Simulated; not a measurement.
## FeO in P1, not its usual structure: which magnetic order is lowest: cost of one run

LDA with U = 4.5 eV on Fe d; plane-wave spin-polarised DFT, collinear, default PAW files, self-consistent single point. The cell holds 8 atoms.

The same order again, its shells started from the orbital state of the lowest run.

input.yaml reads:

```yaml
crystal:
  lattice:
    - [3.1546289362, 0.0, 0.0]
    - [-0.0517029465, 5.349404827, 0.0]
    - [-1.5034383105, -0.9562319047, 5.0477312653]
  atoms:
    - { symbol: Fe, position: [0.495784, 0.500626, 0.999008], spin: 4.0 }
    - { symbol: Fe, position: [0.75123, 0.250754, 0.499625], spin: 4.0 }
    - { symbol: Fe, position: [0.00268, 0.999844, 0.001298], spin: -4.0 }
    - { symbol: Fe, position: [0.249611, 0.750896, 0.499775], spin: -4.0 }
    - { symbol: O, position: [0.872262, 0.643608, 0.748079] }
    - { symbol: O, position: [0.390034, 0.143084, 0.749411] }
    - { symbol: O, position: [0.111627, 0.355918, 0.250501] }
    - { symbol: O, position: [0.626772, 0.855272, 0.252302] }
magnetization:
  spin_polarized: true
kpoints:
  mp_grid: { grid: [10, 6, 6] }
hamiltonian:
  xc: lda
  hubbard:
    occupation_matrices:
      a0_more:
        matrix:
          - [0.9973, -0.0003, -0.0001, 0.0006, 0.0001]
          - [-0.0003, 0.9965, 0.0002, 0.0001, -0.0009]
          - [-0.0001, 0.0002, 0.9944, -0.0021, -0.0001]
          - [0.0006, 0.0001, -0.0021, 0.9957, 0.0]
          - [0.0001, -0.0009, -0.0001, 0.0, 0.9971]
      a0_less:
        matrix:
          - [0.3738, 0.0051, 0.2498, -0.3702, -0.0108]
          - [0.0051, 0.0754, 0.0018, -0.0043, 0.0237]
          - [0.2498, 0.0018, 0.3197, -0.2344, -0.0084]
          - [-0.3702, -0.0043, -0.2344, 0.4963, 0.0142]
          - [-0.0108, 0.0237, -0.0084, 0.0142, 0.069]
      a1_more:
        matrix:
          - [0.997, 0.0008, 0.0004, -0.0007, -0.0005]
          - [0.0008, 0.9961, -0.0008, 0.0001, -0.0008]
          - [0.0004, -0.0008, 0.9961, -0.0007, 0.0]
          - [-0.0007, 0.0001, -0.0007, 0.997, -0.0006]
          - [-0.0005, -0.0008, 0.0, -0.0006, 0.9966]
      a1_less:
        matrix:
          - [0.4179, -0.1864, -0.1812, 0.2159, 0.3069]
          - [-0.1864, 0.2068, 0.1043, -0.102, -0.1167]
          - [-0.1812, 0.1043, 0.1705, -0.0762, -0.1403]
          - [0.2159, -0.102, -0.0762, 0.1961, 0.1831]
          - [0.3069, -0.1167, -0.1403, 0.1831, 0.3241]
      a2_more:
        matrix:
          - [0.9973, -0.0003, -0.0001, 0.0006, 0.0001]
          - [-0.0003, 0.9965, 0.0001, 0.0001, -0.0009]
          - [-0.0001, 0.0001, 0.9943, -0.0021, -0.0001]
          - [0.0006, 0.0001, -0.0021, 0.9957, 0.0]
          - [0.0001, -0.0009, -0.0001, 0.0, 0.9971]
      a2_less:
        matrix:
          - [0.3768, 0.0036, 0.2499, -0.3712, -0.0072]
          - [0.0036, 0.0751, 0.0005, -0.0027, 0.0238]
          - [0.2499, 0.0005, 0.3184, -0.2329, -0.0058]
          - [-0.3712, -0.0027, -0.2329, 0.495, 0.0097]
          - [-0.0072, 0.0238, -0.0058, 0.0097, 0.0688]
      a3_more:
        matrix:
          - [0.9974, -0.0004, 0.0, -0.0006, -0.0001]
          - [-0.0004, 0.9951, -0.0004, -0.0006, -0.002]
          - [0.0, -0.0004, 0.9952, -0.0017, -0.0002]
          - [-0.0006, -0.0006, -0.0017, 0.9964, -0.0002]
          - [-0.0001, -0.002, -0.0002, -0.0002, 0.9966]
      a3_less:
        matrix:
          - [0.4958, 0.1657, -0.2318, 0.2554, -0.2621]
          - [0.1657, 0.1815, -0.087, 0.0918, -0.0442]
          - [-0.2318, -0.087, 0.2054, -0.0947, 0.1309]
          - [0.2554, 0.0918, -0.0947, 0.2287, -0.1541]
          - [-0.2621, -0.0442, 0.1309, -0.1541, 0.2246]
    sites:
      - { site: 0, l: d, u_eff: 4.5, starting_ns: [{ spin: up, occupation_matrix: a0_more }, { spin: down, occupation_matrix: a0_less }] }
      - { site: 1, l: d, u_eff: 4.5, starting_ns: [{ spin: up, occupation_matrix: a1_more }, { spin: down, occupation_matrix: a1_less }] }
      - { site: 2, l: d, u_eff: 4.5, starting_ns: [{ spin: up, occupation_matrix: a2_less }, { spin: down, occupation_matrix: a2_more }] }
      - { site: 3, l: d, u_eff: 4.5, starting_ns: [{ spin: up, occupation_matrix: a3_less }, { spin: down, occupation_matrix: a3_more }] }
    projectors: ortho-atomic
scf:
  occupations: { method: fermi_dirac, width: 0.05 }
  lower_state_search: "off"
checkpoint:
  write: ground.run
  compress: false
  write_wavefunctions: false
  write_every: 100000
```

Command:

```sh
> dft run input.yaml --threads 8 --pin off --max-ram 15360MiB --backend cpu --events-out ev --progress --plain --runs-dir out
```

The cutoff in use is 420 eV. For reference, a run of the same kind (16 atoms, 92 k-points, 125 bands, 3,317 plane waves and two spins; 60 SCF cycles) took 2.4 min and 3.1 GiB on the same hardware.

**Question.** How long does this run take on 8 threads of Intel Xeon Platinum 8223CL at 3.00GHz (Skylake/Cascade Lake), shared host, and how much memory does it need?

A cutoff of 420 eV is a sphere of radius 10.5 Å⁻¹, so a cell of 85 Å³ holds about V·G³/6π² = 1,665 plane waves. Symmetry cuts the 10×6×6 mesh from 360 to 184 points. The run has 184 k-points, 63 bands, 1,663 plane waves and two spins. Taking the work of a cycle as k-points × spins × bands × plane waves, that is 0.51 times the reference, or 73 s at the reference's 60 cycles. The run needed 56 SCF cycles, which makes it about 68 s. One copy of the wavefunctions takes 0.57 GiB at 16 bytes a coefficient, against 1.1 GiB in the reference; grids, projectors and work arrays come on top. Measured: about 1.7 min, with a peak of 1.9 GiB. The run took longer than this simple count says.

[Logs and program files are shortened in this print: banners, set-up blocks, solver, clock and traceback lines can be left out without a mark of their own.]

[Logs are printed without paths, hosts, clocks, repeated set-up lines and the standing remarks that a program may print on its own settings, such as how far it seeks lower states.]

[Hosts, paths, dates, database ids (printed as entryN), source tags and the programs' standing remarks are cut or masked in the printed files.]

[Where a cell is said to come from a database of computed structures, the database is the Materials Project.]
